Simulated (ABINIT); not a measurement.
Two runs on SnSe2 (P-3m1).

Symmetry: P-3m1, No. 164, trigonal system. Conventional cell: a = 3.811 Å, b = 3.811 Å, c = 6.136 Å, α = 90.00°, β = 90.00°, γ = 120.00°. Nearest to Sn lie 6 Se at 2.68 Å. Se has 3 Sn at 2.68 Å nearest. Farther neighbours and most contacts between anions are not listed.

```xyz
3
Lattice="3.8110 0.0000 0.0000 -1.9055 3.3004 0.0000 0.0000 0.0000 6.1360" Properties=species:S:1:pos:R:3 pbc="T T T"
Sn    0.0000    0.0000    0.0000
Se    0.0000    2.2003    1.5279
Se    1.9055    1.1001    4.6081
```

The cell and positions come from the Crystallography Open Database and are kept as given unless a step says otherwise.

The first (ABINIT, G0W0 on PBE, norm-conserving files, 3×3×2 mesh, 225 bands, screening to 163.3 eV, Godby-Needs plasmon pole) moved the gap on the mesh from 1.06 eV to 1.88 eV.

Question: What gap does the second give (ABINIT, evGW0 on PBE, norm-conserving files, 3×3×2 mesh, 225 bands, screening to 163.3 eV, Godby-Needs plasmon pole, carried to self-consistency)?

1.99 eV, that is +0.11 eV from the first. Updating the levels in G widens the gap a little.

A denser mesh or path gives a starting gap of 0.70 eV: the GW mesh misses a band edge, so its gaps are not the fundamental one.

The 3×3×2 mesh is coarse for this cell, which bears on the long-range parts of exchange and screening.

Wall times in the study that this comes from, which may hold more runs than are used here (ABINIT, PBE, SnSe2, 3 atoms, cutoff 39 Ha), all on 8 MPI ranks of Arm Neoverse V2, shared host:

| run | k-mesh | bands | screening cutoff | frequencies | runs | wall time |
| --- | --- | --- | --- | --- | --- | --- |
| SCF | 6×6×4 | – | – | – | 1 | 24 s |
| states at fixed density | 3×3×2 | 233 | – | – | 1 | 2 min |
| screening | 3×3×2 | 225 | 6 Ha | plasmon pole | 1 | 32 s |
| G0W0 self-energy | 3×3×2 | 225 | 6 Ha | plasmon pole | 1 | 7.4 s |
| evGW0 self-energy, one cycle | 3×3×2 | 225 | 6 Ha | plasmon pole | 4 | 85 to 87 s each |

Each time is that of one step. Some steps read the files of earlier runs, which need not all be listed here.

[Paths, hosts, dates, memory and timing lines, banners, echoed tables and standing remarks are left out of the program output.]

[Logs are printed without paths, hosts, clocks, repeated set-up lines and the standing remarks that a program may print on its own settings, such as how far it seeks lower states.]

[Runs of the session that timed out or met a known fault of the program may be left out.]

[Hosts, paths, dates, database ids (printed as entryN), source tags and the programs' standing remarks are cut or masked in the printed files.]

[G0W0 gaps are taken among the corrected bands and points alone; a level outside them can change the order at an edge.]

[Where the unnamed code stands beside ABINIT at settings called matched, ABINIT's density can come from a denser mesh and the files from another edition; pairs whose starting gaps differed by over 0.03 eV were left out, so agreement reads better than it is.]
